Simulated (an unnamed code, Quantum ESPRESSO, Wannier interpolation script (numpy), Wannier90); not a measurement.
# PtRh: spin Hall conductivity from Wannier functions, part 2 of 2

Wanted: a Wannier model of PtRh with spin–orbit coupling and its spin Hall conductivity.

Quantum ESPRESSO and Wannier90; PBEsol, plane waves, spinors with spin–orbit coupling; Wannier interpolation.

So far. Step 2 (SCF on spinors): The run, held to time reversal, converged; its Fermi energy lies at 22.79 eV on this program's zero.

### Step 7. Check of the interpolation

Level of this step: PBEsol plane-wave DFT on spinors with spin-orbit coupling, PseudoDojo norm-conserving fully relativistic potentials; Wannier interpolation (Wannier90).

Before any sum the model is held against the path.

w.win reads:

```
(the same file with)
geninterp = true
```

Run with:

```
> OMP_NUM_THREADS=1 postw90.x w > geninterp.out
```

Output:

```text
[excerpt: banners, tables of k-points and intermediate centres left out]
                                    SYSTEM
                                    ------
                              Lattice Vectors (Ang)
                    a_1     1.370261   0.791120   4.476240
                    a_2    -1.370261   0.791120   4.476240
                    a_3     0.000000  -1.582241   4.476240
                   Unit Cell Volume:      29.11457  (Ang^3)
                        Reciprocal-Space Vectors (Ang^-1)
                    b_1     2.292697   1.323689   0.467892
                    b_2    -2.292697   1.323689   0.467892
                    b_3    -0.000000  -2.647379   0.467892
 *----------------------------------------------------------------------------*
 |   Site       Fractional Coordinate          Cartesian Coordinate (Ang)     |
 +----------------------------------------------------------------------------+
 | rh   1   0.50000   0.50000   0.50000   |    0.00000   0.00000   6.71436    |
 | pt   1   0.00000   0.00000   0.00000   |    0.00000   0.00000   0.00000    |
 *----------------------------------------------------------------------------*
 *-------------------------------- POSTW90 -----------------------------------*
 |  Number of Wannier Functions               :                36             |
 |  Number of electrons per state             :                 1             |
 |  Scissor shift applied to conduction bands :             0.000             |
 |  Number of valence bands                   :       not defined             |
 |  Fermi energy (eV)                         :             0.000             |
 |  Output verbosity (1=low, 5=high)          :                 1             |
 |  Timing Level (1=low, 5=high)              :                 1             |
[... cut ...]
 *----------------------------------------------------------------------------*
 *----------------------------------------------------------------------------*
 *------------------------Generic Band Interpolation--------------------------*
 |  Compute Properties at given k-points      :                 T             |
 |  Calculate band gradients                  :                 F             |
 |  Write data into a single file             :                 T             |
 *----------------------------------------------------------------------------*
 *---------------------------------- K-MESH ----------------------------------*
 +----------------------------------------------------------------------------+
 |                    Distance to Nearest-Neighbour Shells                    |
 |                    ------------------------------------                    |
 |          Shell             Distance (Ang^-1)          Multiplicity         |
 |          -----             -----------------          ------------         |
 +----------------------------------------------------------------------------+
 | The b-vectors are chosen automatically                                     |
 | The following shells are used:                       1,  2                 |
 +----------------------------------------------------------------------------+
 |                        Shell   # Nearest-Neighbours                        |
 |                        -----   --------------------                        |
 |                          1               2                                 |
 |                          2               6                                 |
 +----------------------------------------------------------------------------+
 | Completeness relation is fully satisfied [Eq. (B1), PRB 56, 12847 (1997)]  |
 +----------------------------------------------------------------------------+
 |                  b_k Vectors (Ang^-1) and Weights (Ang^2)                  |
 |                  ----------------------------------------                  |
 |            No.         b_k(x)      b_k(y)      b_k(z)        w_b           |
 |            ---        --------------------------------     --------        |
 +----------------------------------------------------------------------------+
 |                           b_k Directions (Ang^-1)                          |
 |                           -----------------------                          |
 |            No.           x           y           z                         |
 |            ---        --------------------------------                     |
 +----------------------------------------------------------------------------+
 Reading restart information from file w.chk :
 written on   at 21:42:30 ... done
 *---------------------------------------------------------------------------*
 |                      Generic Band Interpolation routines                  |
 *---------------------------------------------------------------------------*
 |                                All done.                                  |
 *---------------------------------------------------------------------------*
 *===========================================================================*
 *===========================================================================*
 All done: postw90 exiting
```

Wannier model against the run's bands. Electronic bands along the path, in eV, zero at the Fermi level; # counts the bands kept:

| point | #17 | #18 | #19 | #20 | #21 | #22 | #23 | #24 |
| --- | --- | --- | --- | --- | --- | --- | --- | --- |
| Γ | -1.21 | -1.21 | -0.14 | -0.14 | 0.17 | 0.17 | 0.49 | 0.49 |
| halfway | -1.44 | -1.44 | -1.28 | -1.27 | -0.27 | -0.26 | 0.01 | 0.01 |
| T | -1.79 | -1.79 | -1.21 | -1.21 | -0.85 | -0.85 | -0.66 | -0.66 |
| halfway | -1.33 | -1.33 | -0.53 | -0.53 | 0.69 | 0.69 | 0.97 | 0.98 |
| H2 | -0.15 | -0.14 | 0.23 | 0.23 | 5.42 | 5.42 | 6.45 | 6.46 |
| halfway | -0.27 | -0.27 | 0.16 | 0.16 | 5.22 | 5.23 | 6.30 | 6.30 |
| H0 | -0.14 | -0.14 | 0.23 | 0.23 | 5.41 | 5.41 | 6.46 | 6.46 |
| halfway | -0.23 | -0.22 | -0.03 | -0.02 | 4.18 | 4.19 | 4.82 | 4.82 |
| L | 0.09 | 0.09 | 0.68 | 0.68 | 3.37 | 3.37 | 3.61 | 3.61 |
| halfway | -1.56 | -1.55 | -0.61 | -0.61 | -0.25 | -0.25 | 4.85 | 4.86 |
| Γ | -1.21 | -1.21 | -0.14 | -0.14 | 0.17 | 0.17 | 0.49 | 0.49 |

The same for DFT:

| point | #17 | #18 | #19 | #20 | #21 | #22 | #23 | #24 |
| --- | --- | --- | --- | --- | --- | --- | --- | --- |
| Γ | -1.21 | -1.21 | -0.14 | -0.14 | 0.17 | 0.17 | 0.49 | 0.49 |
| T | -1.79 | -1.79 | -1.21 | -1.21 | -0.85 | -0.85 | -0.66 | -0.66 |
| H2 | -0.14 | -0.14 | 0.23 | 0.23 | 5.33 | 5.33 | 6.09 | 6.09 |
| H0 | -0.14 | -0.14 | 0.23 | 0.23 | 5.33 | 5.33 | 6.09 | 6.09 |
| L | 0.09 | 0.09 | 0.68 | 0.68 | 3.31 | 3.31 | 3.55 | 3.55 |
| Γ | -1.21 | -1.21 | -0.14 | -0.14 | 0.17 | 0.17 | 0.49 | 0.49 |

Numbers from this step:

* miss along the path near the Fermi energy, r.m.s.: 0.0037 eV
* miss along the path near the Fermi energy, largest: 0.0227 eV

### Step 8. Sums over the zone

Now the model is summed over the zone. Several meshes show the convergence; the finer ones use the symmetry of the state to skip equivalent points.

A script takes Wannier90's subspace and gauge as they are, with no iterations of its own, and reads the exact spin matrices. Pairs of states closer than 0.02 eV are damped in the spin and orbital sums (the key broadening serves the optics alone). Meshes are rounded to multiples of the Wannier mesh, and the results are averaged over the point group, which imposes its zeros and equalities. The key l_leaves_out drops the listed p shells from the orbital operator. 

berry.in reads:

```
seed = w
model = wannier90
reduce_mesh = true
fermi_energy = 22.78805
temperature = 300
threads = 2
electrons = 19
meshes = 18 18 18  36 36 36  54 54 54
outer_window = 13.01 66.08
frozen_window = 13.01 25.79
l_leaves_out = 2 5  # p shells of the metals
broadening = 0.05
```

Run with:

```
> python berry.py berry.in
```

Output:

```text
Wannier interpolation of Berry-phase quantities

 bands 74, functions 36, k-points 216 (6 6 6), neighbours 8
 states in the outer window: 66 to 72; frozen: 20 to 24
 subspace: Omega_I = 28.1514 A^2 [...]; least singular value of the projections 1.26e-01; [...]; share on the trial orbitals 0.9935
 total spread 36.3941 A^2
   n      centre (A)                     spread (A^2)
   1   -0.5566    0.3516    7.0342     1.1405
   2   -0.5420    0.0795    6.2821     1.1711
   3   -0.1986    0.1527    6.0384     1.2032
   4   -0.3887    0.2251    7.2523     1.1131
   5    0.6041    0.3029    7.0277     1.1192
   6    0.6134    0.0129    6.3757     1.1119
[...]
sums are averaged over 24 operations of the point group (12 with time reversal)
 Fermi level of the model for 19 electrons at 300 K: 22.8054 eV (+17 meV from the typed one)
 model ready after 12 s

 anomalous Hall conductivity at the Fermi level (S/cm)
   mesh            T = 0: yz          zx          xy    |  T: yz          zx          xy       seconds   points summed
   18   18   18          0.0         0.0         0.0  |         0.0         0.0         0.0       8.4      5832
   36   36   36          0.0         0.0         0.0  |         0.0         0.0         0.0       9.6      6912
   54   54   54          0.0         0.0         0.0  |         0.0         0.0         0.0      25.4     18360
 mesh 18 18 18: spin Hall z:xy x:yz y:zx    1359.8    1901.8    1947.5; orbital    2719.9    2973.8    3084.6; Nernst   0.000   0.000   0.000
 mesh 36 36 36: spin Hall z:xy x:yz y:zx    1240.5    1887.1    1913.2; orbital    2712.7    2867.4    3113.4; Nernst   0.000   0.000   0.000
 mesh 54 54 54: spin Hall z:xy x:yz y:zx    1264.0    1854.2    1885.6; orbital    2705.8    2902.5    3125.1; Nernst   0.000   0.000   0.000
 largest part removed by the averaging on the shifted mesh 18 18 18 (noise of model and mesh): ahc 6, shc 67, ohc 70

 at the Fermi level, T = 300 K: states below 18.994, density of states 3.088 /eV a cell
[...]
plasma energies xx yy zz (eV):    7.171    7.171    7.416
[...]
spin Hall conductivity ((hbar/e) S/cm); rows current, columns field
   x       -18.3        0.0        0.0
             0.0       18.3     1854.2
             0.0    -1885.6        0.0
   y         0.0       18.3    -1854.2
            18.3        0.0        0.0
          1885.6        0.0        0.0
   z         0.0     1264.0        0.0
         -1264.0        0.0        0.0
             0.0        0.0        0.0
 orbital (atom-centred) Hall conductivity ((hbar/e) S/cm); rows current, columns field
   x       263.7        0.0        0.0
             0.0     -263.7     2902.5
             0.0    -3125.1        0.0
   y         0.0     -263.7    -2902.5
          -263.7        0.0        0.0
          3125.1        0.0        0.0
   z         0.0     2705.8        0.0
         -2705.8        0.0        0.0
             0.0        0.0        0.0
[...]
done after 56 s
```

Run time: 56 s. Hardware: 2 threads; peak memory 0.74 GiB.

The model follows the run's bands within 1.5 eV of the Fermi energy to 3.7 meV r.m.s. and 23 meV at worst, inside the 50 and 400 meV that were set as limits.

On the meshes from coarse to fine the spin Hall component z:xy at 300 K reads 1360, 1240 and 1264 (hbar/e) S/cm. The last step changes it by about 2 %, so at the Fermi energy the sum has settled for this model.

T = 300 K, mesh [54, 54, 54]. The spin Hall conductivity by shift of the Fermi energy, zero at the neutral filling; values in (hbar/e) S/cm:

| shift of the Fermi energy (eV) | z:xy | x:yz | y:zx |
| --- | --- | --- | --- |
| -1.50 | 167 | 701 | 361 |
| -1.40 | 97 | 442 | 163 |
| -1.30 | 52.4 | 202 | 16.2 |
| -1.20 | 230 | 201 | 126 |
| -1.10 | 254 | 226 | 217 |
| -1.00 | 331 | 288 | 341 |
| -0.90 | 485 | 381 | 496 |
| -0.80 | 662 | 506 | 668 |
| -0.65 | 905 | 740 | 930 |
| -0.55 | 1095 | 896 | 1116 |
| -0.45 | 1206 | 948 | 1165 |
| -0.35 | 1234 | 1043 | 1238 |
| -0.25 | 1146 | 1103 | 1285 |
| -0.15 | 1118 | 1390 | 1561 |
| -0.05 | 1187 | 1727 | 1790 |
| 0.00 | 1264 | 1854 | 1886 |
| 0.05 | 1357 | 1954 | 1960 |
| 0.15 | 1580 | 2016 | 1962 |
| 0.25 | 1826 | 1978 | 1895 |
| 0.35 | 1956 | 1899 | 1802 |
| 0.45 | 1815 | 1739 | 1690 |
| 0.55 | 1525 | 1588 | 1594 |
| 0.65 | 1124 | 1307 | 1307 |
| 0.80 | 761 | 947 | 946 |
| 0.90 | 645 | 780 | 860 |
| 1.00 | 574 | 629 | 668 |
| 1.10 | 526 | 559 | 572 |
| 1.20 | 482 | 514 | 521 |
| 1.30 | 441 | 476 | 479 |
| 1.40 | 403 | 445 | 440 |
| 1.50 | 372 | 419 | 411 |

Lorentzian half width 0.05 eV; sound only where both levels lie in the frozen window. The interband conductivity by photon energy:

| photon energy (eV) | Re xx = Re yy (S/cm) | Re zz (S/cm) |
| --- | --- | --- |
| 0.000 | 2218 | 3241 |
| 0.200 | 7728 | 12982 |
| 0.400 | 14878 | 17262 |
| 0.600 | 12294 | 11342 |
| 0.800 | 9842 | 9126 |
| 1.000 | 9069 | 8386 |
| 1.200 | 8680 | 8157 |
| 1.400 | 8975 | 8260 |
| 1.600 | 8658 | 8138 |
| 1.800 | 6971 | 6759 |
| 2.000 | 6003 | 6688 |
| 2.200 | 5663 | 6213 |
| 2.400 | 5628 | 5499 |
| 2.600 | 5688 | 5646 |
| 2.800 | 5253 | 4657 |
| 3.000 | 4780 | 4669 |
| 3.200 | 5246 | 4766 |
| 3.400 | 4133 | 3940 |
| 3.600 | 3905 | 3875 |
| 3.800 | 3790 | 3987 |
| 4.000 | 3555 | 3914 |
| 4.200 | 3560 | 4290 |
| 4.400 | 3191 | 3177 |
| 4.600 | 3249 | 2935 |
| 4.800 | 3055 | 2882 |
| 5.000 | 2700 | 2663 |
| 5.200 | 2691 | 2637 |
| 5.400 | 2583 | 2523 |
| 5.600 | 2670 | 2701 |
| 5.800 | 2600 | 2604 |
| 6.000 | 2585 | 2649 |

### Step 9. Spin Hall conductivity by postw90

postw90 gives one component by its own formula, as a check of size and sign.

w.win reads:

```
(the same file with)
berry = true
berry_task = shc
shc_method = qiao
berry_kmesh = 14 14 14
shc_alpha = 1
shc_beta = 2
shc_gamma = 3
kubo_adpt_smr = false
kubo_smr_fixed_en_width = 0.02
fermi_energy_min = 21.7880
fermi_energy_max = 23.7880
fermi_energy_step = 0.1
```

Run with:

```
> OMP_NUM_THREADS=1 mpirun -n 2 postw90.x w > shc.out
```

Output:

```text
[excerpt: banners, tables of k-points and intermediate centres left out]
                                    SYSTEM
                                    ------
                              Lattice Vectors (Ang)
                    a_1     1.370261   0.791120   4.476240
                    a_2    -1.370261   0.791120   4.476240
                    a_3     0.000000  -1.582241   4.476240
                   Unit Cell Volume:      29.11457  (Ang^3)
                        Reciprocal-Space Vectors (Ang^-1)
                    b_1     2.292697   1.323689   0.467892
                    b_2    -2.292697   1.323689   0.467892
                    b_3    -0.000000  -2.647379   0.467892
 *----------------------------------------------------------------------------*
 |   Site       Fractional Coordinate          Cartesian Coordinate (Ang)     |
 +----------------------------------------------------------------------------+
 | rh   1   0.50000   0.50000   0.50000   |    0.00000   0.00000   6.71436    |
 | pt   1   0.00000   0.00000   0.00000   |    0.00000   0.00000   0.00000    |
 *----------------------------------------------------------------------------*
 *-------------------------------- POSTW90 -----------------------------------*
 |  Number of Wannier Functions               :                36             |
 |  Number of electrons per state             :                 1             |
 |  Scissor shift applied to conduction bands :             0.000             |
 |  Number of valence bands                   :       not defined             |
 |  Fermi energy     :      21 steps from   21.788 to   23.788 eV             |
 |  Output verbosity (1=low, 5=high)          :                 1             |
 |  Timing Level (1=low, 5=high)              :                 1             |
[... cut ...]
 +----------------------------------------------------------------------------+
 | Completeness relation is fully satisfied [Eq. (B1), PRB 56, 12847 (1997)]  |
 +----------------------------------------------------------------------------+
 |                  b_k Vectors (Ang^-1) and Weights (Ang^2)                  |
 |                  ----------------------------------------                  |
 |            No.         b_k(x)      b_k(y)      b_k(z)        w_b           |
 |            ---        --------------------------------     --------        |
 +----------------------------------------------------------------------------+
 |                           b_k Directions (Ang^-1)                          |
 |                           -----------------------                          |
 |            No.           x           y           z                         |
 |            ---        --------------------------------                     |
 +----------------------------------------------------------------------------+
 Reading restart information from file w.chk :
 written on   at 21:42:30 ... done
 Reading overlaps from w.mmn in get_AA_R
 Reading spin matrices from w.spn in get_SS_R : Created
 Reading spin matrices from w.spn in get_SHC_R : Created
 Reading overlaps from w.mmn in get_SHC_R
 Properties calculated in module  b e r r y
   * Spin Hall Conductivity
     Qiao's SHC (Phys.Rev.B 98.214402)
     Fermi energy scan
 Calculation started
   k-points       wall      diff
 Interpolation grid: 14 14 14
 Using fixed smearing
       fixed smearing width    0.020 eV
 Output data files related to Spin Hall conductivity:
   * w-shc-fermiscan.dat
 All done: postw90 exiting
```

T = 0 K, mesh [14, 14, 14]. Spin Hall conductivity, z:xy against shift of the Fermi energy, zero at the Fermi energy typed for the model:

| shift of the Fermi energy (eV) | spin Hall conductivity, z:xy ((hbar/e) S/cm) |
| --- | --- |
| -1.000 | 542 |
| -0.900 | 793 |
| -0.800 | 682 |
| -0.700 | 573 |
| -0.600 | 516 |
| -0.500 | 1087 |
| -0.400 | 1603 |
| -0.300 | 1413 |
| -0.200 | 1414 |
| -0.100 | 1212 |
| 0.000 | 1336 |
| 0.100 | 1478 |
| 0.200 | 1522 |
| 0.300 | 1206 |
| 0.400 | 1508 |
| 0.500 | 1222 |
| 0.600 | 74.5 |
| 0.700 | 1141 |
| 0.800 | 514 |
| 0.900 | 288 |
| 1.000 | 779 |

The scan is centred on the Fermi energy typed for the model. At zero temperature and on this coarse mesh it is a rough check: at zero shift it gives 1336, and the dense sum at 300 K gave 1264 for this component.

### Step 10. Size in conductance quanta

The volume an atom is 14.56 Å³, and its cube root, d = 2.44 Å, serves as a length scale. One conductance quantum over that length gives (e²/h)/d = 3.874×10⁻⁵ S / 2.44×10⁻⁸ cm = 1588 S/cm. The computed 1264 (ħ/e) × S/cm is 0.80 of that. For a sample with a resistivity of 50 μΩ cm (σ = 2×10⁴ S/cm, a value assumed for the example) the spin Hall angle, θ = (2e/ħ) σ_s/σ, would be 2 × 1264/20000 = 13 %; authors who leave out the factor 2 quote half of that.

### Step 11. Outcome

```yaml
spin_hall_conductivity_z_xy_spin_current_field_at_300_k: 1264 (hbar/e) S/cm
orbital_hall_conductivity_z_xy_at_300_k_atom_centred_l_of_d_and_f_shells_and_p_of_p_block_atoms: 2706 (hbar/e) S/cm
wannier_functions: 36, miss along the path 3.7 meV r.m.s. near the Fermi energy
```

What this shows: The spin Hall conductivity z:xy is 1264 (hbar/e) S/cm, of the size found in the strongest spin Hall conductors. Within ±1.0 eV this spin Hall component is largest in size, about 1956, with the Fermi energy shifted by 0.35 eV; away from zero shift the mesh wasn't checked. Along the transition series the intrinsic spin Hall conductivity tends to be negative up to about seven s and d electrons an atom and positive beyond, following the sign of L·S. This crystal has 9.5, and its sign follows the trend. Only the intrinsic part is computed; wherever there are carriers, scattering adds side-jump and skew parts of either sign. The cell comes from a database of computed structures and need not be a phase that has been made.

[Logs and program files are shortened in this print: banners, set-up blocks, solver, clock and traceback lines can be left out without a mark of their own.]

[Logs are printed without paths, hosts, clocks, repeated set-up lines and the standing remarks that a program may print on its own settings, such as how far it seeks lower states.]

[Hosts, paths, dates, database ids (printed as entryN), source tags and the programs' standing remarks are cut or masked in the printed files.]

[Where a cell is said to come from a database of computed structures, the database is the Materials Project.]

[Lattice constants of own cells that a recipe calls measured were typed without a cited source.]

[This study's Quantum ESPRESSO runs used version 7.5.]
